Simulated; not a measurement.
```yaml
crystal:
  lattice:
    - [-1.43325, 1.43325, 1.43325]
    - [1.43325, -1.43325, 1.43325]
    - [1.43325, 1.43325, -1.43325]
  atoms:
    - { symbol: Fe, position: [0.0, 0.0, 0.0], spin: 2.5 }
magnetization:
  spin_polarized: true
basis:
  ecutwfc: 420
  xc_grid: 2
hamiltonian:
  xc: pbesol
  pseudopotentials: { kind: paw, paw: { folder: soft_1 }, xc_functional: pbe }
kpoints:
  mp_grid: { grid: [19, 19, 19] }
scf:
  occupations: { method: fermi_dirac, width: 0.05 }
  max_iter: 150
output:
  forces: true
  stress: true
relax:
  f_tol: 0.01
  max_steps: 60
  cell: {}
checkpoint:
  write: "../pbesol.run"
  compress: false
  write_wavefunctions: false
  write_every: 100000
# title: Fe (bcc): relaxation for a chemical potential
# method: plane-wave PAW DFT, PBEsol; relaxation of a reference phase for chemical potentials; PAW set soft_1
# program: unnamed code
# settings: cutoff 420 eV, 19×19×19 k-mesh, smearing width 0.05 eV, PAW set soft 1, starting moments 2.5 μB
# cost: 1 run, 19 s in all on 2 threads of Arm Neoverse V2, shared host (the runs of this entry)
# notes: The run is spin-polarised, with a total moment of 2.10 μB a cell (absolute 2.19).
# volume per atom, start and end: 11.78 and 10.83 Å³
# cell vectors at the end, lengths: 2.414, 2.414, 2.414 Å
# total moment per atom: 2.10 μB
```

[Logs are printed without paths, hosts, clocks, repeated set-up lines and the standing remarks that a program may print on its own settings, such as how far it seeks lower states.]

[Hosts, paths, dates, database ids (printed as entryN), source tags and the programs' standing remarks are cut or masked in the printed files.]
